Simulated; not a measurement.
# How high a cutoff does the level of V_F in CaF2 (Fm-3m) need?, part 2 of 2

Question: how much does the plane-wave cutoff change the (0/−1) level of V_F in CaF2 (Fm-3m), and what does each choice cost? Model: a cell of 48 host atoms with 1 F taken out.

Plane-wave PAW DFT; relaxations with PBE, then single points with PBE, on supercells at fixed charge in a uniform background.

So far: Set-up; Relaxing both charge states, PBE.

### Step 3. First setting: 250 eV

Total energies converge slowly with the cutoff, but a level is a difference between cells with the same atoms, so much of the error should cancel. The host is run again at each cutoff. The single points sample one point at (¼, ¼, ¼).

Input file qm1.e250/input.yaml:

```yaml
crystal:
  checkpoint: "../qm1.relax.run"
  host: checkpoint
total_charge: -1
basis:
  ecutwfc: 250
  xc_grid: 2
hamiltonian:
  xc: pbe
  pseudopotentials: { kind: paw, paw: { folder: soft_1 } }
kpoints:
  mp_grid: { grid: [1, 1, 1], shift: [0.25, 0.25, 0.25] }
scf:
  occupations: { method: fixed }
  max_iter: 60
output:
  forces: true
  charged_corrections:
    epsilon: 2.29
    static_epsilon: 9.61
    defect_position: [0.5, 0.25, 0.5]
  eigenvalues: true
checkpoint:
  write: "../qm1.e250.run"
  compress: false
  write_wavefunctions: false
  write_every: 100000
```

Launch:

```bash
$ dft run input.yaml --threads 8 --pin off --max-ram 17899MiB --backend cpu --events-out ev --progress --plain --runs-dir out
```

Numbers of over 12 decimals in the logs are rounded to 6 here.

What it wrote:

```text
[...]
Warning: basis.ecutwfc = 250 eV is below the records' recommended 420 eV, and the density's cutoff is lower with it unless basis.ecutrho_ratio is high enough to keep the records' density cutoff: compare with a run at a higher cutoff
crystal.checkpoint: the structure is that of <dir>, a `relax` run, at its step 4: its result, under pbe at a charge of -1 e; 47 atoms read, 0 with a starting moment; no density is read with it (checkpoint.read); crystal.structure_sha256 for this input is
[...]
Crystal: 47 atoms, lattice volume = 669.801 Å³
Basis set: ecut = 250 eV, 5979 PW (Γ), exchange–correlation on 100×100×100 points (8 copies of the dense FFT grid, shifted against one another)
Bands: 236, of which v1, the nominal top of the filled ones, is band 189 counted from 1 (188 counted from 0)
Symmetry: 1 space group operations
[...]
k-points: 1
[...]
SCF iter   1: F=—  HF=-54221.000824 eV  |F-HF|=—  |Δ(HF+E_count)|=         —  Δρ=2.17e-1  dr2=2.60e2  ethr=3.10e-3  ⟨swp⟩=6.0  Hψ=786  notcnv=0  defer=44
[...]
SCF iter   3: F=—  HF=-54152.713758 eV  |F-HF|=—  |Δ(HF+E_count)|=    4.46e0  Δρ=2.42e-2  dr2=6.12e0  ethr=3.10e-3  ⟨swp⟩=2.0  Hψ=350  notcnv=0  defer=26
automatic band count: iteration 3 solves 219 bands in place of 236: the levels show a gap, and the empty bands left out lie too high to hold charge; the band table lists the bands solved (type scf.n_extra_bands for more)
SCF iter   4: F=—  HF=-54151.422275 eV  |F-HF|=—  |Δ(HF+E_count)|=    1.29e0  Δρ=7.05e-3  dr2=4.51e-1  ethr=1.62e-3  ⟨swp⟩=3.0  Hψ=455  notcnv=0  defer=27
[...]
SCF iter  11: F=-54151.448324 eV  HF=-54151.448324 eV  |F-HF|=2.95e-8  |Δ(HF+E_count)|=   4.94e-8  Δρ=2.34e-6  dr2=4.45e-8  ethr=2.65e-11  ⟨swp⟩=14.0  Hψ=1117  notcnv=0
SCF 1 converged in 11 iterations: F = -54151.448324 eV  dr2 = 4.45e-8
[...]
SCF converged after 11 iterations
Free energy (F): -54151.448324 eV
[...]
Internal energy: -54151.448324 eV  (E = F + TS)
E sigma→0 (E₀):  -54151.448324 eV
Fermi energy:    9.408729 eV
[...]
--- Forces (eV/Å), atoms counted from 1 ---
  atom   1  Ca     0.01433597     0.05801162     0.01433700
  atom   2  Ca     0.01560892    -0.05862855    -0.01427050
  [... 3 atoms left out ...]
  atom   6  Ca    -0.20681363     0.20664460     0.20778622
  [... 2 atoms left out ...]
  atom   9  Ca     0.20787209    -0.20617041     0.20596645
  atom  10  Ca     0.20736504     0.20568772    -0.20507269
  [... 4 atoms left out ...]
  atom  15  Ca    -0.20637856    -0.20740667    -0.20765273
  [... 20 atoms left out ...]
  atom  36  F     -0.00157563    -0.00089559    -0.23087083
  atom  37  F     -0.00124189    -0.22945184    -0.00182150
  [... 2 atoms left out ...]
  atom  40  F     -0.23032606    -0.00006239    -0.00165249
  [... 1 atom left out ...]
  atom  42  F      0.23264770     0.00032964     0.00025374
  [... 2 atoms left out ...]
  atom  45  F     -0.00152598     0.23083148     0.00062424
  atom  46  F      0.00000741     0.00079054     0.23149450
  [... 1 atom left out ...]
  max |Σ_I F_I| component: 4.22e-6 eV/Å
--- Charged-cell corrections in eV (Makov–Payne, q = -1.000 e, ε = 2.290 of the electrons, 9.610 with the ions) ---
[...]
E_corr1          = +1.037937  (monopole, q²α_M/2εL)
  F Makov-Payne    = n/a  (the rows are of the electrons' constant alone; dft place-levels tells what screens the charge)
[...]
--- Band table (eV) ---
[...]
```

Run time: 3.6 s. Hardware: 8 threads of AMD EPYC 7B13 (Zen 3), shared host; peak memory 0.78 GiB; 22 s of CPU time.

Reading the cycles: dr2 is the Hartree energy of the density residual (eV), the measure of convergence; HF is the Harris–Foulkes estimate of the energy, which meets the free energy F at convergence.

Both charges and the host at this setting go to place-levels, which corrects for the image charge and aligns the potentials.

Input file levels.e250.yaml:

```yaml
host:
  run: host.e250.run
  levels_from: { run: edges.e250.run }
states: [qm1.e250.run, q0_M1.e250.run]
geometry_from:
  qm1.e250.run: qm1.relax.run
  q0_M1.e250.run: q0_M1.relax.run
```

Launch:

```bash
$ dft place-levels levels.e250.yaml -- --threads 8 --pin off --max-ram 17899MiB
```

What it wrote:

```text
(0/-1) 6.877 eV above the valence edge, 0.307 eV under the conduction edge
  edges by pbe of host.levels_from (edges.e250.run), its mesh sampled to repeats of 35.08 Å (the valence edge +0.361 eV and the conduction edge -1.284 eV from those of the host's own run), gap 7.184 eV; the host is sampled to repeats of 15.59 Å
  the defect's cells are sampled to repeats of 15.59 Å, like sampling
  charge 0: +0.000 eV for its dipole among its images, +0.000 omitted
  charge -1: -54151.0557 eV with its correction of +0.393 eV, at epsilon 9.61, aligned at sites: -0.1453 eV, mean over 13 atomic sites at or beyond 4.77 Å from the defect at [0.5000, 0.2500, 0.5000], with +0.000000 for the charge's moments and without [...]
  of states[1] (q0_M1.e250.run): its alignment with the host at atomic sites is doubtful: the mean over the far sites moves by -0.0812 eV from their farther parts to their nearer, more than 0.05 eV. [...]
  of states[0] (qm1.e250.run): how wide its charge is, is not read beside other atoms or cores, and a band state would take no correction. [...]
```

Run time: 0.15 s. Hardware: 8 threads.

At this setting the gap is 7.184 eV and (0/−1) lies 6.877 eV above the valence top.

### Step 4. The other settings

In the defect's inputs only the studied keys change. The next input; the others follow the same pattern (350 eV, 420 eV, 500 eV, 600 eV and 750 eV):

qm1.e300/input.yaml, as its differences from qm1.e250/input.yaml of step 3:

```diff
@@ -5,3 +5,3 @@
 basis:
-  ecutwfc: 250
+  ecutwfc: 300
   xc_grid: 2
@@ -23,3 +23,3 @@
 checkpoint:
-  write: "../qm1.e250.run"
+  write: "../qm1.e300.run"
   compress: false
```

### Step 5. Result against cost

Times of the states on 8 threads of AMD EPYC 7B13 (Zen 3), shared host; the host is run again at each setting:

| plane-wave cutoff | gap (eV) | (0/−1) above the valence top (eV) | under the conduction bottom (eV) | level less that at 750 eV (meV) | time, both charge states | time, host and placing | peak memory of a state (GiB) |
| --- | --- | --- | --- | --- | --- | --- | --- |
| 250 eV | 7.184 | 6.877 | 0.307 | 78 | 10 s | 3.6 s | 1.1 |
| 300 eV | 7.097 | 6.755 | 0.343 | -45 | 12 s | 3.8 s | 1.3 |
| 350 eV | 7.141 | 6.805 | 0.335 | 6 | 15 s | 4.6 s | 1.6 |
| 420 eV | 7.138 | 6.800 | 0.338 | 0 | 17 s | 4.4 s | 2.0 |
| 500 eV | 7.138 | 6.800 | 0.338 | 0 | 23 s | 5.3 s | 2.3 |
| 600 eV | 7.137 | 6.800 | 0.337 | 0 | 29 s | 6.3 s | 2.9 |
| 750 eV | 7.137 | 6.800 | 0.337 | 0 | 40 s | 8.2 s | 3.9 |

### Step 6. Summary of results

* (0/minus 1) level, 250 eV: 6.88 eV
* (0/minus 1) level, 300 eV: 6.75 eV
* (0/minus 1) level, 350 eV: 6.81 eV
* (0/minus 1) level, 420 eV: 6.80 eV
* (0/minus 1) level, 500 eV: 6.80 eV
* (0/minus 1) level, 600 eV: 6.80 eV
* (0/minus 1) level, 750 eV: 6.80 eV

Over the settings in the table the level spans 0.123 eV; from 350 eV on, both the level and its depth under the conduction bottom lie within 0.02 eV of the reference (750 eV, 6.80 eV). The largest miss of the level above the valence top is 78 meV, with 250 eV. The total energy of the charged cell falls by 64.2 eV over the same range, so nearly all of the basis error cancels in the level. Cell and atoms were held and forces were not judged; the files' recommended cutoff is 420 eV. Only the charges −1 and 0 were run, each from one start, so (0/−1) need not be a change between stable states. The program calls the alignment of potentials doubtful in this cell, and the corrections (0.00 and 0.39 eV for the two states) enter the level by their difference, 0.39 eV: its value is uncertain, though the differences between settings are less so. Keep in mind: one k-point off the zone centre stands for the whole zone; PBE makes the gap too small and tends to spread out bound carriers; force components of up to 0.22 eV/Å remain in a run at the final settings.

[Logs are printed without paths, hosts, clocks, repeated set-up lines and the standing remarks that a program may print on its own settings, such as how far it seeks lower states.]

[Hosts, paths, dates, database ids (printed as entryN), source tags and the programs' standing remarks are cut or masked in the printed files.]

[Where a table of states has a column of steps, it counts the stored structures, which are thinned; the runs took as many ionic steps or more.]

[For some hosts the program warned that the k-mesh of the response run may be too coarse for force constants and the static dielectric constant; such warnings are not shown here.]
